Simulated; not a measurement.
# Phonon-limited resistivity of BeAu (P2_13)

How good a conductor is BeAu (P2_13) when only phonons scatter, and how much computing does the answer need?

Method: DFT PBEsol, scalar-relativistic, plane waves, PAW.

**Measured values to reproduce.**

For AuBe (arc-melted polycrystal), “Fermi surface, possible unconventional fermions, and unusually robust resistive critical fields in the chiral-structured superconductor AuBe” (2018, arxiv:1812.02830) gives, by low-temperature heat capacity: Sommerfeld coefficient γ (electronic heat capacity coefficient per mole formula unit) 1.85 ± 0.06 mJ/(mol K²).

## 1. Set-up

It takes space group P2_13 (No. 198, cubic). Conventional cell: a = 4.668 Å, b = 4.668 Å, c = 4.668 Å, α = 90.00°, β = 90.00°, γ = 90.00°. Be has 7 Au at 2.47 to 2.53 Å nearest. Nearest to Au lie 7 Be at 2.47 to 2.53 Å. Farther neighbours are not listed.

## 2. Quick single point

A single point on a coarse mesh shows the starting pressure, whether the crystal is a metal and what a step costs.

input.yaml

```yaml
crystal:
  lattice:
    - [4.668, 0.0, 0.0]
    - [0.0, 4.668, 0.0]
    - [0.0, 0.0, 4.668]
  atoms:
    - { symbol: Be, position: [0.844, 0.844, 0.844] }
    - { symbol: Be, position: [0.656, 0.156, 0.344] }
    - { symbol: Be, position: [0.344, 0.656, 0.156] }
    - { symbol: Be, position: [0.156, 0.344, 0.656] }
    - { symbol: Au, position: [0.15, 0.15, 0.15] }
    - { symbol: Au, position: [0.35, 0.85, 0.65] }
    - { symbol: Au, position: [0.65, 0.35, 0.85] }
    - { symbol: Au, position: [0.85, 0.65, 0.35] }
kpoints:
  mp_grid: { grid: [4, 4, 4] }
hamiltonian:
  xc: pbesol
scf:
  occupations: { method: gaussian, width: 0.1 }
output:
  forces: true
  stress: true
  eigenvalues: true
```

Command:

```bash
> dft run input.yaml --threads 16 --pin off --max-ram 61440MiB --backend cuda --events-out ev --progress --plain --runs-dir out
```

Numbers of over 12 decimals in the logs are rounded to 6 here.

Output:

```text
[the first part of the log is left out]
  E_local      = -8932.703528  (includes V_loc(G=0)·N_el)
  E_nonlocal   = 314.474214
  E_hartree    = 3825.127665
  E_xc         = -988.231372
  E_vxc        = -1186.567529  (∫ρ·V_xc dr)
  E_paw        = -38484.270461  (= ΣΔE_a)
  E_vpaw       = -1449.435558  (= ΣTr[D̂ρ^β])
  E_aug_tail   = 0.005471  (compensation charges beyond the density's cutoff)
  E_ewald      = -10620.034097
  E_core_change = 1.276042  (= ΣΔE_core)
  E_smearing   = -0.019456  (= −TS)
  E_closure    = -0.000000  (closes the sum)
  Σ components = -52391.429478   (vs F -52391.429478, Δ=0.00e0)
--- Forces (eV/Å), atoms counted from 1 ---
  atom   1  Be     0.05688743     0.05688743     0.05688743
  atom   2  Be    -0.05688743    -0.05688743     0.05688743
  atom   3  Be     0.05688743    -0.05688743    -0.05688743
  atom   4  Be    -0.05688743     0.05688743    -0.05688743
  atom   5  Au     0.05308311     0.05308311     0.05308311
  atom   6  Au    -0.05308311    -0.05308311     0.05308311
  atom   7  Au     0.05308311    -0.05308311    -0.05308311
  atom   8  Au    -0.05308311     0.05308311    -0.05308311
  max |Σ_I F_I| component: 1.11e-16 eV/Å
--- Stress (GPa, compression-positive) ---
       -0.635794      -0.000000       0.000000
       -0.000000      -0.635794       0.000000
        0.000000       0.000000      -0.635794
  P = ⅓ Tr σ = -0.6358 GPa (-6.358 kbar)
--- Band table (eV; the first three rows and the last of 11) ---
  k-point 0: bands = ["-89.9115", "-89.9033", "-89.9033", "-89.9033", "-41.3282", "-41.3282", "-41.3282", "-41.3101", "-41.3101", "-41.3101", "-41.2529", "-41.2529", "-41.2499", "-41.2198", "-41.2198", "-41.2198", "5.8812", "9.3855", "9.3855", "9.3855", "10.0751", "10.0751", "10.0751", "10.4406", "10.4406", "10.4406", "10.5751", "11.2290", "11.2290", "11.4921", "11.4921", "11.4921", "12.3347", "12.3347", "12.3347", "13.1099", "13.1099", "14.4001", "14.4001", "14.4001", "16.3883", "16.3883", "16.3883", "21.1479", "21.1479", "21.4289", "21.4289", "21.4289", "22.1882", "22.1882", "22.1882"]
  k-point 1: bands = ["-89.9106", "-89.9054", "-89.9030", "-89.9023", "-41.3372", "-41.3326", "-41.3311", "-41.3192", "-41.3061", "-41.2816", "-41.2584", "-41.2493", "-41.2439", "-41.2255", "-41.2238", "-41.2214", "6.3437", "9.0208", "9.3348", "9.3565", "9.7911", "9.9683", "10.3480", "10.3513", "10.5905", "10.6503", "10.6631", "10.9052", "10.9206", "11.2380", "11.5097", "11.9719", "12.0662", "12.5537", "12.7890", "12.8981", "12.9555", "13.3474", "14.5355", "15.0480", "16.0558", "16.1299", "18.3024", "19.5163", "19.8023", "20.0440", "20.6885", "21.7601", "22.3804", "22.5104", "22.6576"]
  k-point 2: bands = ["-89.9083", "-89.9083", "-89.9024", "-89.9024", "-41.3373", "-41.3373", "-41.3327", "-41.3327", "-41.2800", "-41.2800", "-41.2552", "-41.2552", "-41.2300", "-41.2300", "-41.2299", "-41.2299", "7.6218", "7.6218", "9.2646", "9.2646", "9.8602", "9.8602", "10.3285", "10.3285", "10.4997", "10.4997", "10.6644", "10.6644", "11.4800", "11.4800", "11.8705", "11.8705", "12.1208", "12.1208", "12.6845", "12.6845", "13.2918", "13.2918", "14.8874", "14.8874", "16.2437", "16.2437", "17.7798", "17.7798", "19.6459", "19.6459", "22.0224", "22.0224", "22.9260", "22.9260", "23.5378"]
  k-point 10: bands = ["-89.9053", "-89.9053", "-89.9053", "-89.9053", "-41.3367", "-41.3367", "-41.3367", "-41.3367", "-41.2705", "-41.2705", "-41.2705", "-41.2705", "-41.2254", "-41.2254", "-41.2254", "-41.2254", "9.0290", "9.0290", "9.0290", "9.0290", "10.3536", "10.3536", "10.3536", "10.3536", "10.4089", "10.4089", "10.4089", "10.4089", "11.3405", "11.3405", "11.3405", "11.3405", "12.5116", "12.5116", "12.5116", "12.5116", "13.2920", "13.2920", "13.2920", "13.2920", "15.0748", "15.0748", "15.0748", "15.0748", "23.5854", "23.5854", "23.5854", "23.5854", "23.7130", "23.7130", "23.7130"]
```

Elapsed: 1.5 s, on 1 × NVIDIA GB200 with 16 threads of Arm Neoverse V2, shared host; peak memory 1.1 GiB; 2.5 s of CPU time.

Numbers from this step:

```
pressure          : -0.6358 GPa
volume per atom   : 12.71 Å³/atom
metallic on mesh  : yes
gap on the k-mesh : 0 eV
```

The start is at -0.64 GPa on this mesh and has no gap.

## 3. Relaxing cell and atoms

Lattice constant and positions set the bands and the force constants, so the cell is relaxed first.

input.yaml, as its differences from that of step 2:

```diff
@@ -15,3 +15,3 @@
 kpoints:
-  mp_grid: { grid: [4, 4, 4] }
+  mp_grid: { grid: [6, 6, 6] }
 hamiltonian:
@@ -24 +24,6 @@
   eigenvalues: true
+relax:
+  adjacent_minimum: "off"
+  f_tol: 0.005
+  max_steps: 80
+  cell: { stress_tol: 0.05 }
```

Output:

```text
[...]
Crystal: 8 atoms, lattice volume = 101.717 Å³
Basis set: ecut = 420 eV, 1935 PW (Γ), exchange–correlation on 64×64×64 points (8 copies of the dense FFT grid, shifted against one another)
Bands: 51, of which v1, the nominal top of the filled ones, is band 42 counted from 1 (41 counted from 0)
Symmetry: 12 space group operations
[...]
k-points: 24 of 216 (time reversal used)
[...]
SCF iter   1: F=—  HF=-52391.439125 eV  |F-HF|=—  |Δ(HF+E_count)|=         —  Δρ=4.50e-3  dr2=1.13e-2  ethr=1.77e-3  ⟨swp⟩=7.9  Hψ=5154  notcnv=0
[...]
SCF iter   2: F=—  HF=-52391.435047 eV  |F-HF|=—  |Δ(HF+E_count)|=   4.08e-3  Δρ=2.36e-3  dr2=3.17e-3  ethr=1.34e-5  ⟨swp⟩=2.2  Hψ=1945  notcnv=0
[...]
SCF iter   6: F=-52391.435430 eV  HF=-52391.435430 eV  |F-HF|=2.25e-9  |Δ(HF+E_count)|=   4.24e-7  Δρ=4.73e-6  dr2=1.69e-8  ethr=1.19e-10  ⟨swp⟩=3.9  Hψ=5898  notcnv=0
SCF 1 converged in 6 iterations: F = -52391.435430 eV  dr2 = 1.69e-8
[...]
relax step   1: F+E_penalty+E_count = -52391.43542963 eV  Δ(F+E_penalty+E_count) = +0.000e0 eV  max|allowed force component| = 6.065e-2 eV/Å  Δτ_max = 0.0000 Å  P = -0.567 GPa  Ω = 101.717 Å³  (6 SCF iters, dr2 threshold 1.00e-7 eV, accepted)
[...]
Crystal: 8 atoms, lattice volume = 100.977 Å³
[...]
iter 1 solved again at ethr=4.20e-6 eV; its pass at ethr=3.10e-3 eV (dr2=3.53e-3 eV) is discarded
[...]
SCF iter   2: F=—  HF=-52391.442451 eV  |F-HF|=—  |Δ(HF+E_count)|=   1.73e-4  Δρ=1.19e-3  dr2=1.20e-3  ethr=4.20e-6  ⟨swp⟩=1.8  Hψ=1726  notcnv=0
[...]
SCF iter   5: F=-52391.442576 eV  HF=-52391.442576 eV  |F-HF|=7.95e-8  |Δ(HF+E_count)|=   1.68e-6  Δρ=1.24e-5  dr2=1.50e-7  ethr=9.52e-10  ⟨swp⟩=6.8  Hψ=6416  notcnv=0
SCF 2 converged in 5 iterations: F = -52391.442576 eV  dr2 = 1.50e-7
relax step   2: F+E_penalty+E_count = -52391.44257637 eV  Δ(F+E_penalty+E_count) = -7.147e-3 eV  max|allowed force component| = 4.364e-2 eV/Å  Δτ_max = 0.0130 Å  P = +0.530 GPa  Ω = 100.977 Å³  energy of the carried Pulay correction = +2.068e-4 eV  (5 SCF iters, dr2 threshold 8.00e-7 eV, accepted)
[...]
SCF 3 converged in 5 iterations: F = -52391.446512 eV  dr2 = 8.69e-8
[...]
relax step   3: F+E_penalty+E_count = -52391.44651249 eV  Δ(F+E_penalty+E_count) = -3.936e-3 eV  max|allowed force component| = 1.061e-2 eV/Å  Δτ_max = 0.0172 Å  P = +0.230 GPa  Ω = 101.105 Å³  energy of the carried Pulay correction = +1.710e-4 eV  (5 SCF iters, dr2 threshold 7.03e-7 eV, accepted)
[...]
relax step   4: F+E_penalty+E_count = -52391.44677464 eV  Δ(F+E_penalty+E_count) = -2.622e-4 eV  max|allowed force component| = 7.472e-4 eV/Å  Δτ_max = 0.0051 Å  P = +0.028 GPa  Ω = 101.219 Å³  energy of the carried Pulay correction = +1.389e-4 eV  (5 SCF iters, dr2 threshold 1.32e-7 eV, accepted)
[...]
SCF 5 converged in 5 iterations: F = -52391.446610 eV  dr2 = 1.02e-12
relax step   5: F+E_penalty+E_count = -52391.44661028 eV  Δ(F+E_penalty+E_count) = +1.644e-4 eV  max|allowed force component| = 7.331e-4 eV/Å  Δτ_max = 0.0000 Å  P = +0.028 GPa  Ω = 101.219 Å³  stress off target by 2.83e-2 GPa  SCF on the basis re-selected at this cell (its energy is not comparable with the rows above)  (5 SCF iters)
[...]
SCF converged after 5 iterations
Free energy (F): -52391.446610 eV
[...]
Internal energy: -52391.434964 eV  (E = F + TS)
E sigma→0 (E₀):  -52391.440787 eV
Entropy (-TS):   -0.011646 eV (-1.456 meV/atom)
Fermi energy:    16.856568 eV
[...]
--- Forces (eV/Å), atoms counted from 1 ---
  atom   1  Be     0.00045341     0.00045341     0.00045341
  atom   2  Be    -0.00045341    -0.00045341     0.00045341
  atom   3  Be     0.00045341    -0.00045341    -0.00045341
  atom   4  Be    -0.00045341     0.00045341    -0.00045341
  atom   5  Au    -0.00073307    -0.00073307    -0.00073307
  atom   6  Au     0.00073307     0.00073307    -0.00073307
  atom   7  Au    -0.00073307     0.00073307     0.00073307
  atom   8  Au     0.00073307    -0.00073307     0.00073307
  max |Σ_I F_I| component: 8.80e-17 eV/Å
--- Stress (GPa, compression-positive) ---
        0.028267       0.000000       0.000000
        0.000000       0.028267       0.000000
        0.000000       0.000000       0.028267
  P = ⅓ Tr σ = 0.0283 GPa (0.283 kbar)
--- Band table (eV; the first three rows and the last of 24) ---
  k-point 0: bands = [... 38 lower, 14.5091, 14.5091, 16.4129, 16.4129, 16.4129, 21.2056, 21.2056, 21.5252, ... 5 higher]
  k-point 1: bands = [... 38 lower, 14.5420, 15.1785, 15.9797, 16.2818, 17.8537, 20.2969, 20.3277, 20.5041, ... 5 higher]
  k-point 2: bands = [... 38 lower, 14.8291, 15.0262, 16.0568, 16.4293, 18.0425, 18.9882, 19.8909, 19.9617, ... 5 higher]
  k-point 23: bands = [... 38 lower, 13.3510, 13.3510, 15.1458, 15.1458, 15.1458, 15.1458, 23.7532, 23.7532, ... 5 higher]
--- Relaxed structure (4 steps of the walk, 4 accepted, 1 SCFs on fresh bases) ---
  F+E_penalty+E_count = -52391.44661028 eV   max|allowed force component| = 7.331e-4 eV/Å   (the final SCF, on the basis selected at the relaxed cell)
  cell:  # Å, volume = 101.2194 Å³
    - [4.660379, 0, 0]
    - [0, 4.660379, 0]
    - [0, 0, 4.660379]
  atoms:
    - { symbol: Be, position: [0.846028, 0.846028, 0.846028] }
    - { symbol: Be, position: [0.653972, 0.153972, 0.346028] }
    - { symbol: Be, position: [0.346028, 0.653972, 0.153972] }
    - { symbol: Be, position: [0.153972, 0.346028, 0.653972] }
    - { symbol: Au, position: [0.154366, 0.154366, 0.154366] }
    - { symbol: Au, position: [0.345634, 0.845634, 0.654366] }
    - { symbol: Au, position: [0.654366, 0.345634, 0.845634] }
    - { symbol: Au, position: [0.845634, 0.654366, 0.345634] }
```

Elapsed: 3.5 s, on 1 × NVIDIA GB200 with 16 threads; peak memory 1.1 GiB.

Step by step:

| step | energy less that of the first step (eV) | largest force component (eV/Å) | pressure (GPa) | volume (Å³) |
| --- | --- | --- | --- | --- |
| 1 | 0.0000 | 0.0606 | -0.57 | 101.72 |
| 2 | -0.0071 | 0.0436 | 0.53 | 100.98 |
| 3 | -0.0111 | 0.0106 | 0.23 | 101.11 |
| 4 | -0.0113 | 0.0007 | 0.03 | 101.22 |
| 5 | -0.0112 | 0.0007 | 0.03 | 101.22 |

The log counts 1 steps on a newly chosen plane-wave basis, not all of them marked here; energy and pressure can jump at such steps.

Forces are held to the 12 operations that the run works with; a distortion that breaks them can't arise in this run.

| conventional cell, symmetrised | before | after | change |
| --- | --- | --- | --- |
| a (Å) | 4.668 | 4.660 | -0.2 % |
| b (Å) | 4.668 | 4.660 | -0.2 % |
| c (Å) | 4.668 | 4.660 | -0.2 % |
| volume (Å³/atom) | 12.71 | 12.65 | -0.5 % |

The atoms that moved most (Å, as changes of fractional coordinates times the final cell):

| atom | dx | dy | dz | length |
| --- | --- | --- | --- | --- |
| Au6 | -0.020 | -0.020 | 0.020 | 0.035 |
| Au7 | 0.020 | -0.020 | -0.020 | 0.035 |
| Au8 | -0.020 | 0.020 | -0.020 | 0.035 |
| Au5 | 0.020 | 0.020 | 0.020 | 0.035 |
| Be1 | 0.009 | 0.009 | 0.009 | 0.016 |
| Be2 | -0.009 | -0.009 | 0.009 | 0.016 |
| Be3 | 0.009 | -0.009 | -0.009 | 0.016 |
| Be4 | -0.009 | 0.009 | -0.009 | 0.016 |

Numbers from this step:

* pressure: 0.02827 GPa
* volume per atom: 12.65 Å³/atom

The largest force is now 7.3e-4 eV/Å and the largest stress component 0.028 GPa.

## 4. Relaxing tightly for phonons

Phonons are second derivatives about the minimum, so the remaining forces must be small: the thresholds are tightened.

input.yaml

```yaml
crystal:
  lattice:
    - [4.660378817, 0.0, 0.0]
    - [0.0, 4.660378817, 0.0]
    - [0.0, 0.0, 4.660378817]
  atoms:
    - { symbol: Be, position: [0.8460284857, 0.8460284857, 0.8460284857] }
    - { symbol: Be, position: [0.6539715143, 0.1539715143, 0.3460284857] }
    - { symbol: Be, position: [0.3460284857, 0.6539715143, 0.1539715143] }
    - { symbol: Be, position: [0.1539715143, 0.3460284857, 0.6539715143] }
    - { symbol: Au, position: [0.1543662124, 0.1543662124, 0.1543662124] }
    - { symbol: Au, position: [0.3456337876, 0.8456337876, 0.6543662124] }
    - { symbol: Au, position: [0.6543662124, 0.3456337876, 0.8456337876] }
    - { symbol: Au, position: [0.8456337876, 0.6543662124, 0.3456337876] }
kpoints:
  mp_grid: { grid: [6, 6, 6] }
hamiltonian:
  xc: pbesol
scf:
  occupations: { method: methfessel_paxton, width: 0.2 }
output:
  forces: true
  stress: true
  eigenvalues: true
relax:
  adjacent_minimum: "off"
  f_tol: 0.001
  max_steps: 60
  cell: { stress_tol: 0.01 }
```

Output:

```text
[the first part of the log is left out]
  atom   2  Be    -0.00051685    -0.00051685     0.00051685
  atom   3  Be     0.00051685    -0.00051685    -0.00051685
  atom   4  Be    -0.00051685     0.00051685    -0.00051685
  atom   5  Au    -0.00003755    -0.00003755    -0.00003755
  atom   6  Au     0.00003755     0.00003755    -0.00003755
  atom   7  Au    -0.00003755     0.00003755     0.00003755
  atom   8  Au     0.00003755    -0.00003755     0.00003755
  max |Σ_I F_I| component: 3.47e-17 eV/Å
--- Stress (GPa, compression-positive) ---
[...]
cell:  # Å, volume = 101.2238 Å³
    - [4.660446, 0.0, 0]
    - [0.0, 4.660446, 0]
    - [0, 0, 4.660446]
  atoms:
    - { symbol: Be, position: [0.845976, 0.845976, 0.845976] }
    - { symbol: Be, position: [0.654024, 0.154024, 0.345976] }
    - { symbol: Be, position: [0.345976, 0.654024, 0.154024] }
    - { symbol: Be, position: [0.154024, 0.345976, 0.654024] }
    - { symbol: Au, position: [0.154150, 0.154150, 0.154150] }
    - { symbol: Au, position: [0.345850, 0.845850, 0.654150] }
    - { symbol: Au, position: [0.654150, 0.345850, 0.845850] }
    - { symbol: Au, position: [0.845850, 0.654150, 0.345850] }
[key lines of the parts left out:]
P = ⅓ Tr σ = -0.0001 GPa (-0.001 kbar)
```

Run time: 3 s. Hardware: 1 × NVIDIA GB200 with 16 threads; peak memory 1.1 GiB.

Little changed from the start: no atom moved by 0.005 Å and no cell edge by 0.1 %.

Numbers from this step:

```
pressure : -8.58e-5 GPa
```

The largest force is now 5.2e-4 eV/Å and the largest stress component 8.6e-5 GPa, small enough for phonons.

[end of part 1 of 3]

[Logs are printed without paths, hosts, clocks, repeated set-up lines and the standing remarks that a program may print on its own settings, such as how far it seeks lower states.]

[Hosts, paths, dates, database ids (printed as entryN), source tags and the programs' standing remarks are cut or masked in the printed files.]
